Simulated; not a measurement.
# Bands by layer and vacuum level of monolayer T-MgBr2, strain +4 %, part 3 of 3

Wanted: the bands by layer, the work function or ionisation potential, and valence spectra of monolayer T-MgBr2, strain +4 %.

DFT, PBEsol, plane-wave PAW, scalar-relativistic; PAW set soft_1.

So far, gap on the k-mesh (eV): step 2 (relaxing the atoms) 4.69.

## Step 3: Layer-resolved bands, DOS and potential (continued)

Shapes are the site's partial DOS without matrix elements, which overweights lines from ligand s bands. Emission peaks, by row:

```
                        line  energy (eV)  height (%)
           Br K-beta valence      -0.7691         100
Br K-beta valence, E along x      -0.9191         100
Br K-beta valence, E along y      -0.9191         100
Br K-beta valence, E along z      -0.4691       103.3
                    Br L3-N1       -12.82         100
                     Mg L2,3       -13.12       33.27
                     Mg L2,3       -2.719         100
```

Table of broadened DOS, unweighted empty DOS by E, zero at the valence-band maximum; read off at these points:

```
E (eV)  broadened DOS, unweighted empty DOS (states/eV/cell)
 -0.94                                                     0
 -0.74                                                     0
 -0.44                                                     0
 -0.24                                                     0
 -0.04                                                     0
  0.06                                                     0
  0.26                                                     0
  0.56                                                     0
  0.76                                                     0
  1.06                                                     0
  1.26                                                     0
  1.56                                                     0
  1.76                                                     0
  2.06                                                     0
  2.26                                                     0
  2.46                                                     0
  2.76                                                     0
  2.96                                                     0
  3.26                                                     0
  3.46                                                     0
  3.76                                                6.4e-6
  3.96                                                1.6e-4
  4.26                                               0.00541
  4.46                                                0.0279
  4.76                                                 0.128
  4.96                                                 0.211
  5.16                                                 0.355
  5.46                                                 0.944
  5.66                                                  1.42
  5.96                                                  1.91
  6.06                                                  1.96
  6.16                                                  1.93
  6.46                                                  1.58
  6.66                                                  1.52
  6.96                                                  1.77
  7.16                                                  1.84
  7.46                                                  2.71
  7.66                                                  3.23
  7.96                                                  3.56
  8.16                                                  3.61
```

Recipe: projected DOS times atomic cross section and asymmetry factor (linear light, 10° from the polarisation), occupied states only, Fermi edge at 20 K, a Lorentzian width of 0.2 eV growing by 0.03 eV per eV of binding energy, and a resolution of 0.35 eV. Each atom is damped by exp[−depth/(λ cos θ)], θ = 75° from the normal, λ from the universal curve. Curves are cut 10 eV under the photon energy, above any shell that the free atom's threshold puts out of reach, or at the lower edge of the window: 11.2 eV at 21.2 eV, 15.2 eV at 150 eV, 15.2 eV at 600 eV, 15.2 eV at 1486.7 eV and 15.2 eV at 9251.7 eV. A star in tables and legends marks shells that hold the states left over by the projection (1.1 % of the filled ones), a stand-in for orbitals that the files don't project on. Matrix elements of the solid and inelastic losses aren't modelled, nor non-dipole terms, which matter above 3 keV.

Share of each shell in the spectrum's area (%), by photon energy:

```
shell  21.2 eV  150 eV  600 eV  1486.7 eV  9251.7 eV
Br 4s      0.0    47.4    31.2       35.8       68.7
Br 4p     99.9    50.6    67.8       63.5       30.8
Mg 3s      0.1     1.7     0.9        0.7        0.5
```

Regions along c: top from 10.1 to 14.5 Å, middle from 8.5 to 9.7 Å.

States with weight above 0.08 nearest the zero at K of the zone, within the window kept, -3.1 to 6.5 eV (levels that the program groups as degenerate share a row):

```
E (eV)  weight, total  weight, top  weight, middle
 -2.71           1.00         0.29            0.17
 -2.14           2.00         0.59            0.38
 -1.40           1.00         0.38            0.04
 -0.33           2.00         0.65            0.28
  6.51           1.00         0.23            0.38
```

States with weight above 0.08 nearest the zero at Γ of the zone, within the window kept, -3.1 to 6.5 eV (levels that the program groups as degenerate share a row):

```
E (eV)  weight, total  weight, top  weight, middle
 -2.46           1.00         0.25            0.32
 -0.37           2.00         0.69            0.19
 -0.14           1.00         0.30            0.16
  0.00           2.00         0.73            0.13
  4.69           1.00         0.28            0.18
  5.88           1.00         0.32            0.12
```

States with weight above 0.08 nearest the zero at M of the zone, within the window kept, -3.1 to 6.5 eV (levels that the program groups as degenerate share a row):

```
E (eV)  weight, total  weight, top  weight, middle
 -3.08           1.00         0.29            0.18
 -2.45           1.00         0.31            0.16
 -1.09           1.00         0.32            0.13
 -0.85           1.00         0.31            0.17
 -0.29           1.00         0.30            0.18
 -0.29           1.00         0.38            0.04
  5.42           1.00         0.24            0.30
```

The largest force component on a free atom is 0.027 eV/Å, so the atoms are at rest for these settings too.

## Step 4: Summary of results

| Quantity | Value |
| --- | --- |
| ionisation potential | 7.57 eV |
| electron affinity (Kohn–Sham) | 2.88 eV |

What this shows: The valence top of monolayer T-MgBr2, strain +4 % lies 7.57 eV below the vacuum and the lowest empty level 2.88 eV. The gap on the path is nearly direct (the least direct gap, at Γ, is within 0.03 eV). At 21.2 eV the valence spectrum has its highest listed peaks within 10.8 eV at 0.2 eV (Br 4p) and 2.3 eV (Br 4p). At 1486.7 eV the valence spectrum has its highest listed peaks within 13 eV at 0.2 eV (Br 4p), 2.3 eV (Br 4p) and 12.8 eV (Br 4s). The shell named is the one with most of the intensity, cross sections included, not always the one with most states there. In the main run, from 1486.7 eV towards hard X-rays the Br 4s share grows by 33 points, as its cross section falls more slowly with photon energy than those of the shells it gains on. The strain counts from the parent's lattice, not from this functional's own. The affinity uses the Kohn–Sham gap, which is too small, so the true affinity is lower and the true ionisation potential usually higher.

Run times and hardware (MgBr2, 3 atoms, cutoff 420 eV), all on 4 threads of Intel Xeon at 2.50GHz (Skylake/Cascade Lake), shared host:

| run | level | k-mesh | wall time |
| --- | --- | --- | --- |
| relaxation of atoms | PBEsol+D3(BJ) | 6×6×1 | 6.2 s |
| SCF, states at listed k-points and DOS | PBEsol | 12×12×1 | 9.1 s |

[Logs are printed without paths, hosts, clocks, repeated set-up lines and the standing remarks that a program may print on its own settings, such as how far it seeks lower states.]

[Hosts, paths, dates, database ids (printed as entryN), source tags and the programs' standing remarks are cut or masked in the printed files.]

[Maps of the electrostatic potential energy from the program leave out the sawtooth potential of an applied field or a dipole correction, so their vacuum need not be flat; work functions include it.]
